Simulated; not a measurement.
# Collinear magnetic orders of GdCu

Does GdCu prefer parallel or opposed moments?

Program: an electronic-structure code. Level of theory: PBEsol with U = 6 eV on Gd f; plane-wave spin-polarised DFT, collinear, default PAW files, self-consistent single point. Results are calculated unless marked as measured.

### 1. Starting point

It takes space group Pm-3m (No. 221, cubic). Conventional cell: a = 3.502 Å, b = 3.502 Å, c = 3.502 Å, α = 90.00°, β = 90.00°, γ = 90.00°. Gd has 8 Cu at 3.03 Å nearest. Nearest to Cu lie 8 Gd at 3.03 Å. Farther neighbours are not listed.

### 2. Run 1 (ferro +)

A self-consistent run from these starting moments shows which magnetic state they lead to.

All moments start parallel, the simplest order.

input.yaml reads:

```yaml
crystal:
  lattice:
    - [3.502, 0.0, 0.0]
    - [0.0, 3.502, 0.0]
    - [0.0, 0.0, 3.502]
  atoms:
    - { symbol: Gd, position: [0.5, 0.5, 0.5], spin: 7.0 }
    - { symbol: Cu, position: [0.0, 0.0, 0.0] }
magnetization:
  spin_polarized: true
kpoints:
  mp_grid: { grid: [12, 12, 12] }
hamiltonian:
  xc: pbesol
  hubbard:
    sites: [{ species: Gd, l: f, u_eff: 6.0 }]
    projectors: ortho-atomic
scf:
  occupations: { method: fermi_dirac, width: 0.1 }
  lower_state_search: "off"
checkpoint:
  write: ground.run
  compress: false
  write_wavefunctions: false
  write_every: 100000
```

Run with:

```console
dft run input.yaml --threads 4 --pin off --max-ram 8192MiB --backend cpu --events-out ev --progress --plain --runs-dir out
```

Numbers of over 12 decimals in the logs are rounded to 6 here.

Output:

```text
Engine: dft, aarch64-unknown-linux-gnu
Pseudopotentials: kind: paw
Pseudopotential: Gd, paw, valence charge 18, recommended cutoff 420 eV (normal), Gd.paw
Pseudopotential: Cu, paw, valence charge 19, recommended cutoff 420 eV (normal), Cu.paw
Functional definition: PBEsol
  exchange = pbesol_x
  correlation = pbesol_c
Crystal: 2 atoms, lattice volume = 42.949 Å³
Basis set: ecut = 420 eV, 847 PW (Γ)
Bands: 27, of which v1, the nominal top of the filled ones, is band 19 counted from 1 (18 counted from 0)
Symmetry: 48 space group operations
Space group: Pm-3m (ITA 221), of the structure as read, at distance tolerance 3.5e-5 Å
Magnetic group: BNS 221.92 (UNI 1594), of the structure as read, at distance tolerance 3.5e-5 Å
k-points: 84 of 1728
Non-local potential: Gd, projectors of the file, l = 0: 3, l = 1: 2, l = 2: 2, l = 3: 3
Non-local potential: Cu, projectors of the file, l = 0: 3, l = 1: 2, l = 2: 3, l = 3: 1
PAW form: soft (Blöchl's): semilocal exchange-correlation on the pseudo side does not see the compensation charge
PAW frozen core: Gd, regenerated for the run's functional, and the local potential with it (the file was generated under x = pbe(κ = 0.804, μ = 0.219515), c = pbe(β = 0.066725))
PAW frozen core: Cu, regenerated for the run's functional, and the local potential with it (the file was generated under x = pbe(κ = 0.804, μ = 0.219515), c = pbe(β = 0.066725))
PAW one-centre angular grid: Gd, 590 points (default); XC on 64 Gauss nodes
PAW one-centre angular grid: Cu, 590 points (default); XC on 64 Gauss nodes
Initial density: superposition of atomic densities (chi_scale 0.1, normalization cell)
Starting moments: Σ|m| = 7 μB on 1 of 2 sites
Initial wavefunctions: pseudopotential atomic-orbital guess
Functional: x = pbesol(κ = 0.804, μ = 0.123457), c = pbesol(β = 0.046)
SCF iter   1: F=—  HF=-15816.405302 eV  |F-HF|=—  |Δ(HF+E_count)|=         —  Δρ=2.90e-1 (↑2.53e-1 ↓2.90e-1)  dr2=2.36e1  dr2_m=2.18e1  M=7.822 μB ∫|m|=8.056 μB  β_m=1.00  ethr=3.10e-3  ⟨swp⟩=4.6  Hψ=15534  notcnv=0
preconditioner: auto → Kerker (q_TF=auto, 2.661 Å⁻¹)  [metal: Δε(μ)=0.025 eV  Ē_g=10.402 eV  σ=0.100 eV  W_gap=0.06  n_scr=18 (ndim 8)  ℏωp=29.4 eV  f_vac=0.000  D(μ)=2.29/eV (n_scr^D=18)]
spin=Collinear: Kerker preconditioning applied to the charge; magnetization (m = ρ↑ − ρ↓) channel mixes plain (no charge-response kernel on spin).
SCF iter   2: F=—  HF=-15811.548254 eV  |F-HF|=—  |Δ(HF+E_count)|=    4.86e0  Δρ=6.05e-2 (↑6.05e-2 ↓5.48e-2)  dr2=3.07e0  dr2_m=1.68e-1  M=7.550 μB ∫|m|=7.564 μB  β_m=0.30  ethr=3.10e-3  ⟨swp⟩=3.1  Hψ=12468  notcnv=0  defer=139
SCF iter   3: F=—  HF=-15814.108564 eV  |F-HF|=—  |Δ(HF+E_count)|=    2.56e0  Δρ=2.70e-2 (↑1.15e-2 ↓2.70e-2)  dr2=4.73e-1  dr2_m=6.97e-2  M=7.492 μB ∫|m|=7.539 μB  β_m=0.30  ethr=3.10e-3  ⟨swp⟩=2.7  Hψ=10645  notcnv=0  defer=139
SCF iter   4: F=—  HF=-15815.598618 eV  |F-HF|=—  |Δ(HF+E_count)|=    1.49e0  Δρ=2.14e-2 (↑1.35e-2 ↓2.14e-2)  dr2=2.66e-1  dr2_m=4.91e-2  M=7.479 μB ∫|m|=7.525 μB  β_m=0.30  ethr=1.28e-3  ⟨swp⟩=2.9  Hψ=9971  notcnv=0  defer=139
SCF iter   5: F=—  HF=-15816.303512 eV  |F-HF|=—  |Δ(HF+E_count)|=   7.05e-1  Δρ=2.24e-2 (↑2.24e-2 ↓1.33e-2)  dr2=2.73e-1  dr2_m=4.24e-2  M=7.481 μB ∫|m|=7.499 μB  β_m=0.30  ethr=7.18e-4  ⟨swp⟩=2.6  Hψ=7961  notcnv=0  defer=139
Mixer restart at iter 5: flushing history
spin-set hold released at iteration 5 (site moments contracting): the magnetisation degrees of freedom join the quasi-Newton model from the next iteration; the mixer history was flushed
SCF iter   6: F=—  HF=-15816.618134 eV  |F-HF|=—  |Δ(HF+E_count)|=   3.15e-1  Δρ=9.78e-3 (↑9.78e-3 ↓4.54e-3)  dr2=1.47e-2  dr2_m=1.88e-2  M=7.461 μB ∫|m|=7.483 μB  β_m=0.59  ethr=7.18e-4  ⟨swp⟩=2.2  Hψ=8060  notcnv=0  defer=134
SCF iter   7: F=—  HF=-15817.173776 eV  |F-HF|=—  |Δ(HF+E_count)|=   5.56e-1  Δρ=3.32e-2 (↑3.32e-2 ↓3.05e-2)  dr2=1.09e0  dr2_m=1.07e-3  M=7.420 μB ∫|m|=7.425 μB  β_m=0.59  ethr=3.98e-5  ⟨swp⟩=4.0  Hψ=11840  notcnv=0  defer=134
SCF iter   8: F=—  HF=-15816.932912 eV  |F-HF|=—  |Δ(HF+E_count)|=   2.41e-1  Δρ=1.11e-3 (↑9.61e-4 ↓1.11e-3)  dr2=9.08e-4  dr2_m=2.64e-4  M=7.407 μB ∫|m|=7.420 μB  β_m=0.80  ethr=3.98e-5  ⟨swp⟩=3.1  Hψ=11439  notcnv=0  defer=133
SCF iter   9: F=—  HF=-15816.933338 eV  |F-HF|=—  |Δ(HF+E_count)|=   4.26e-4  Δρ=1.03e-3 (↑7.96e-4 ↓1.03e-3)  dr2=7.55e-4  dr2_m=1.81e-5  M=7.400 μB ∫|m|=7.413 μB  β_m=0.90  ethr=2.45e-6  ⟨swp⟩=2.0  Hψ=7444  notcnv=0  defer=133
SCF iter  10: F=—  HF=-15816.933577 eV  |F-HF|=—  |Δ(HF+E_count)|=   2.39e-4  Δρ=9.59e-4 (↑9.09e-4 ↓9.59e-4)  dr2=8.55e-4  dr2_m=1.30e-5  M=7.396 μB ∫|m|=7.408 μB  β_m=0.77  ethr=2.04e-6  ⟨swp⟩=2.5  Hψ=7094  notcnv=0  defer=133
SCF iter  11: F=—  HF=-15816.933359 eV  |F-HF|=—  |Δ(HF+E_count)|=   2.18e-4  Δρ=1.17e-4 (↑7.93e-5 ↓1.17e-4)  dr2=1.07e-5  dr2_m=6.11e-7  M=7.395 μB ∫|m|=7.406 μB  β_m=0.66  ethr=2.04e-6  ⟨swp⟩=2.0  Hψ=5960  notcnv=0  defer=133
SCF iter  12: F=—  HF=-15816.933355 eV  |F-HF|=—  |Δ(HF+E_count)|=   4.55e-6  Δρ=1.34e-4 (↑1.34e-4 ↓8.50e-5)  dr2=1.81e-5  dr2_m=3.17e-7  M=7.394 μB ∫|m|=7.406 μB  β_m=0.83  ethr=2.88e-8  ⟨swp⟩=2.0  Hψ=7531  notcnv=0  defer=133
SCF iter  13: F=—  HF=-15816.933354 eV  |F-HF|=—  |Δ(HF+E_count)|=   7.27e-7  Δρ=2.68e-5 (↑1.99e-5 ↓2.68e-5)  dr2=7.63e-7  dr2_m=5.51e-9  M=7.394 μB ∫|m|=7.406 μB  β_m=0.92  ethr=2.88e-8  ⟨swp⟩=2.0  Hψ=5544  notcnv=0  defer=133
SCF iter  14: F=—  HF=-15816.933354 eV  |F-HF|=—  |Δ(HF+E_count)|=   7.16e-8  Δρ=1.20e-5 (↑1.07e-5 ↓1.20e-5)  dr2=1.66e-7  dr2_m=7.64e-10  M=7.394 μB ∫|m|=7.406 μB  β_m=0.96  ethr=2.06e-9  ⟨swp⟩=2.0  Hψ=5666  notcnv=0  defer=133
SCF iter  15: F=-15816.933354 eV  HF=-15816.933354 eV  |F-HF|=3.88e-9  |Δ(HF+E_count)|=   1.98e-8  Δρ=1.68e-6 (↑1.68e-6 ↓1.36e-6)  dr2=2.78e-9  dr2_m=1.15e-10  M=7.394 μB ∫|m|=7.406 μB  ethr=2.70e-10  ⟨swp⟩=2.5  Hψ=8440  notcnv=0
SCF 1 converged in 15 iterations: F = -15816.933354 eV  dr2 = 2.78e-9
  greatest PAW one-centre occupation: 1.000 electrons in one spin orbital (limit 2), on the Cu atom at site 1 (counted from 0), in its partial waves of l = 0
SCF converged after 15 iterations
Magnetization: 7.3942 μB (22.1971 up, 14.8029 down)
Absolute magnetization: 7.4189 μB (∫|ρ↑−ρ↓|, with the PAW one-centre terms)
Spin contamination: 0.0133 ħ² per cell (⟨S²⟩ above its minimum at these occupations)
Per-site moments (μB) at R_I (Å): [(7.153395, 1.251039), (0.020012, 1.251039)]
Free energy (F): -15816.933354 eV
Harris-Foulkes:  -15816.933354 eV  (|F-HF|=3.88e-9)
Internal energy: -15816.875218 eV  (E = F + TS)
E sigma→0 (E₀):  -15816.904286 eV
Entropy (-TS):   -0.058136 eV (-29.068 meV/atom)
Fermi energy:    13.997808 eV
--- Per-component energies (eV) ---
  E_band       = -438.992838
  E_kinetic    = 705.353023
  E_local      = -6690.243717  (includes V_loc(G=0)·N_el)
  E_nonlocal   = 677.611090
  E_hartree    = 2904.391497
  E_xc         = -321.062024
  E_vxc        = -368.232805  (∫ρ·V_xc dr)
  E_hubbard    = 0.077696  (on-site DFT+U / exact-exchange correction)
  E_vhub       = -20.882893  (the Hubbard potential's part of the band-sum identity)
  E_paw        = -7970.374238  (= ΣΔE_a)
  E_vpaw       = -551.385721  (= ΣTr[D̂ρ^β])
  E_aug_tail   = 0.000280  (compensation charges beyond the density's cutoff)
  E_ewald      = -5123.496199
  E_core_change = 0.867373  (= ΣΔE_core)
  E_smearing   = -0.058136  (= −TS)
  E_closure    = 0.000000  (closes the sum)
  Σ components = -15816.933354   (vs F -15816.933354, Δ=0.00e0)
Occupation matrices written to <dir>
```

The job ended after 3.1 s (4 threads of Arm Neoverse V2, shared host; peak memory 0.52 GiB).

Reading the cycles: dr2 is the Hartree energy of the density residual (eV), the measure of convergence; HF is the Harris–Foulkes estimate of the energy, which meets the free energy F at convergence.

Site moment by atom:

```tsv
atom	site moment (μB)
Gd1	7.15
Cu2	0.02
```

The run ends ferromagnetic, with moments up to 7.15 μB.

### 3. Run 2 (antiferro q=(1/2,1/2,1/2) +−)

Wavevectors q are in fractions of the reciprocal vectors of the first cell as typed.

Now an order with opposed moments, at the same cutoff and smearing.

The cell is doubled to 4 atoms to hold this order.

input.yaml, the sections that differ from step 2:

```yaml
crystal:
  lattice:
    - [7.004, 0.0, 0.0]
    - [3.502, 3.502, 0.0]
    - [3.502, 0.0, 3.502]
  atoms:
    - { symbol: Gd, position: [0.75, 0.5, 0.5], spin: 7.0 }
    - { symbol: Gd, position: [0.25, 0.5, 0.5], spin: -7.0 }
    - { symbol: Cu, position: [0.0, 0.0, 0.0] }
    - { symbol: Cu, position: [0.5, 0.0, 0.0] }
kpoints:
  mp_grid: { grid: [6, 12, 12] }
# magnetization, hamiltonian, scf, checkpoint: as in step 2
```

Output:

```text
[...]
Crystal: 4 atoms, lattice volume = 85.897 Å³
Basis set: ecut = 420 eV, 1687 PW (Γ)
Bands: 53, of which v1, the nominal top of the filled ones, is band 37 counted from 1 (36 counted from 0)
[... 1 set-up line as in the run before ...]
[...]
k-points: 44 of 864
[...]
Starting moments: Σ|m| = 14 μB on 2 of 4 sites
Starting magnetic order: antiferromagnet; a translation exchanges its spin sublattices: spin-degenerate at every k-point
[...]
SCF iter   1: F=—  HF=-31633.026162 eV  |F-HF|=—  |Δ(HF+E_count)|=         —  Δρ=2.73e-1 (↑2.73e-1 ↓2.73e-1)  dr2=4.82e1  dr2_m=4.36e1  M=0.000 μB ∫|m|=15.165 μB  β_m=1.00  ethr=3.10e-3  ⟨swp⟩=5.3  Hψ=7315  notcnv=0  defer=15
[...]
SCF iter  14: F=-31633.831979 eV  HF=-31633.831979 eV  |F-HF|=2.57e-8  |Δ(HF+E_count)|=   2.75e-7  Δρ=4.29e-6 (↑4.29e-6 ↓4.29e-6)  dr2=5.00e-8  dr2_m=1.76e-10  M=0.000 μB ∫|m|=14.457 μB  ethr=1.35e-10  ⟨swp⟩=2.5  Hψ=6740  notcnv=0
SCF 1 converged in 14 iterations: F = -31633.831979 eV  dr2 = 5.00e-8
[...]
SCF converged after 14 iterations
Magnetization: 0.0000 μB (37.0000 up, 37.0000 down)
Absolute magnetization: 14.4572 μB (∫|ρ↑−ρ↓|, with the PAW one-centre terms)
[...]
Per-site moments (μB) at R_I (Å): [(7.095475, 1.251039), (-7.095475, 1.251039), (-4.822785050549223e-16, 1.251039), (4.822785050549223e-16, 1.251039)]
Free energy (F): -31633.831979 eV
[...]
Internal energy: -31633.737954 eV  (E = F + TS)
E sigma→0 (E₀):  -31633.784966 eV
Entropy (-TS):   -0.094025 eV (-23.506 meV/atom)
Fermi energy:    14.061926 eV
[...]
Occupation matrices written to <dir>
```

Elapsed: 4.5 s, on 4 threads; peak memory 0.72 GiB; 17 s of CPU time.

Site moment by atom:

```tsv
atom	site moment (μB)
Gd1	7.10
Gd2	-7.10
Cu3	0.00
Cu4	0.00
```

The run ends antiferromagnetic, with moments up to 7.10 μB, 8.68 meV an atom above the first run in free energy.

### 4. Start 3: antiferro q=(0,0,1/2) +−

The density is converged from the given moments; the state reached depends on that start.

This order needs a doubled cell of 4 atoms.

This run holds the same structure in another cell (a 7.004 → 3.502 Å, b 4.953 → 3.502 Å, c 4.953 → 7.004 Å, α 60.0 → 90.0°, β 45.0 → 90.0°, γ 45.0 → 90.0°).

input.yaml, the sections that differ from step 3:

```yaml
crystal:
  lattice:
    - [3.502, 0.0, 0.0]
    - [0.0, 3.502, 0.0]
    - [0.0, 0.0, 7.004]
  atoms:
    - { symbol: Gd, position: [0.5, 0.5, 0.25], spin: 7.0 }
    - { symbol: Gd, position: [0.5, 0.5, 0.75], spin: -7.0 }
    - { symbol: Cu, position: [0.0, 0.0, 0.0] }
    - { symbol: Cu, position: [0.0, 0.0, 0.5] }
kpoints:
  mp_grid: { grid: [12, 12, 6] }
# magnetization, hamiltonian, scf, checkpoint: as in step 3
```

Output:

```text
[...]
Crystal: 4 atoms, lattice volume = 85.897 Å³
Basis set: ecut = 420 eV, 1667 PW (Γ)
Bands: 53, of which v1, the nominal top of the filled ones, is band 37 counted from 1 (36 counted from 0)
Symmetry: 16 space group operations
[...]
k-points: 112 of 864
[...]
Starting moments: Σ|m| = 14 μB on 2 of 4 sites
[...]
Per-site moments (μB) at R_I (Å): [(7.141842, 1.251039), (-7.141842, 1.251039), (1.4198080087590953e-16, 1.251039), (-1.3342025188704954e-16, 1.251039)]
Free energy (F): -31633.859641 eV
[...]
Internal energy: -31633.758458 eV  (E = F + TS)
E sigma→0 (E₀):  -31633.809050 eV
Entropy (-TS):   -0.101183 eV (-25.296 meV/atom)
Fermi energy:    14.023650 eV
[...]
Occupation matrices written to <dir>
[key lines of the parts left out:]
SCF converged after 16 iterations
Magnetization: 0.0000 μB (37.0000 up, 37.0000 down)
```

It took 9.6 s on 4 threads; peak memory 1.1 GiB.

Site moment by atom:

```tsv
atom	site moment (μB)
Gd1	7.14
Gd2	-7.14
Cu3	0.00
Cu4	0.00
```

The run ends antiferromagnetic, with moments up to 7.14 μB, 1.77 meV an atom above the first run in free energy.

### 5. Order 4, typed as antiferro q=(0,1/2,1/2) +−

The cell is doubled to 4 atoms to hold this order.

This run holds the same structure in another cell (b 3.502 → 7.004 Å, c 7.004 → 4.953 Å, α 90.0 → 45.0°).

input.yaml, the sections that differ from step 4:

```yaml
crystal:
  lattice:
    - [3.502, 0.0, 0.0]
    - [0.0, 7.004, 0.0]
    - [0.0, 3.502, 3.502]
  atoms:
    - { symbol: Gd, position: [0.5, 0.0, 0.5], spin: 7.0 }
    - { symbol: Gd, position: [0.5, 0.5, 0.5], spin: -7.0 }
    - { symbol: Cu, position: [0.0, 0.0, 0.0] }
    - { symbol: Cu, position: [0.0, 0.5, 0.0] }
kpoints:
  mp_grid: { grid: [12, 6, 12] }
# magnetization, hamiltonian, scf, checkpoint: as in step 4
```

Output:

```text
[...]
Crystal: 4 atoms, lattice volume = 85.897 Å³
Basis set: ecut = 420 eV, 1687 PW (Γ)
Bands: 53, of which v1, the nominal top of the filled ones, is band 37 counted from 1 (36 counted from 0)
[... 1 set-up line as in the run before ...]
[...]
k-points: 112 of 864
[...]
Starting moments: Σ|m| = 14 μB on 2 of 4 sites
[...]
Per-site moments (μB) at R_I (Å): [(7.164895, 1.251039), (-7.164895, 1.251039), (6.92817348277305e-16, 1.251039), (-6.92817348277305e-16, 1.251039)]
Free energy (F): -31633.885156 eV
[...]
Internal energy: -31633.794926 eV  (E = F + TS)
E sigma→0 (E₀):  -31633.840041 eV
Entropy (-TS):   -0.090229 eV (-22.557 meV/atom)
Fermi energy:    14.041942 eV
[...]
Occupation matrices written to <dir>
[key lines of the parts left out:]
SCF converged after 19 iterations
Magnetization: 0.0000 μB (37.0000 up, 37.0000 down)
```

Elapsed: 11 s, on 4 threads; peak memory 1.1 GiB; 44 s of CPU time.

The run ends antiferromagnetic, with moments up to 7.16 μB, 4.61 meV an atom below the first run in free energy.

### 6. Ranking

Lowest of the starts tried; no proof of the ground state. Ranking, by row:

```tsv
typed order	final state	order kept	energy over the lowest (meV an atom)	energy (meV a magnetic atom)	largest moment (μB)	net moment (μB a cell)	atoms
antiferro q=(0,1/2,1/2) +-	antiferromagnetic	yes	0	0	7.165	0	4
ferro +	ferromagnetic	yes	4.612	9.224	7.153	7.394	2
antiferro q=(0,0,1/2) +-	antiferromagnetic	yes	6.379	12.76	7.142	0	4
antiferro q=(1/2,1/2,1/2) +-	antiferromagnetic	yes	13.29	26.59	7.095	0	4
```

### 7. Check by the couplings

Couplings from a run on the lowest state (constrained moments), the nearest shells, then any above a tenth of the largest J:

```tsv
pair	distance (Å)	mean J (meV)	range within the shell (meV)
Gd–Gd	3.50	0.215	0.16
Gd–Gd	4.95	-0.376	0.20
Gd–Gd	6.07	0.911	0
Gd–Gd	7.00	0.400	0.039
Gd–Gd	7.83	-0.0472	0.046
Gd–Gd	8.58	-0.172	0.0099
Gd–Gd	9.91	0.0233	0.0069
Gd–Gd	10.51	-0.00316	0.28
```

With E = −Σ J e·e over ordered pairs, summed pair by pair out to 11.07 Å, the orders cost (meV a magnetic atom):

```tsv
typed order	self-consistent	from the couplings
antiferro q=(0,1/2,1/2) +-	0.0	0.0
ferro +	9.2	9.3
antiferro q=(0,0,1/2) +-	12.8	12.2
antiferro q=(1/2,1/2,1/2) +-	26.6	24.0
```

### 8. Summary of results

```
lowest state found                : antiferromagnetic (typed antiferro q=(0,1/2,1/2) +−)
largest site moment in that state : 7.16 μB
net moment a cell in that state   : 0 μB
next state                        : ferromagnetic, 9.22 meV a magnetic atom higher
```

In words: Of the runs that finished, the antiferromagnetic state from the start «antiferro q=(0,1/2,1/2) +−» lies lowest, with moments up to 7.16 μB, 9.2 meV a magnetic atom below the next, a ferromagnetic state. The moments on Gd change by no more than 1 % between the orders, so they keep their size. A coupling run on the lowest state with moments reads a negative rotation (-7.3 meV a cell at q = (-0.50, 0.00, -0.50) of its cell, a point of a coarse mesh), so another order, collinear or not, may lie lower; for orders in the ranking the self-consistent energies outweigh this reading. The couplings rank the orders as the self-consistent runs do; the largest miss is 2.59 meV, on an order at 26.6 meV. These are free energies at a smearing of 0.1 eV; extrapolated to zero width the step to the next state is 15.7 meV a magnetic atom.

Caveats: Only free energies at a smearing of 0.1 eV are compared; with states at the Fermi level the differences shift at zero width. Only 4 distinct collinear end states were compared; further patterns, canted and longer-period orders are not in the ranking. The cell is a database entry; whether it is the phase that this substance takes at low temperature was not checked, so the results belong to this structure alone. The program's own search for lower states was off in the run that this rests on. The 4f shell is half filled, so it carries no orbital moment to first order.

[Logs and program files are shortened in this print: banners, set-up blocks, solver, clock and traceback lines can be left out without a mark of their own.]

[Logs are printed without paths, hosts, clocks, repeated set-up lines and the standing remarks that a program may print on its own settings, such as how far it seeks lower states.]

[Hosts, paths, dates, database ids (printed as entryN), source tags and the programs' standing remarks are cut or masked in the printed files.]

[Where a cell is said to come from a database of computed structures, the database is the Materials Project.]
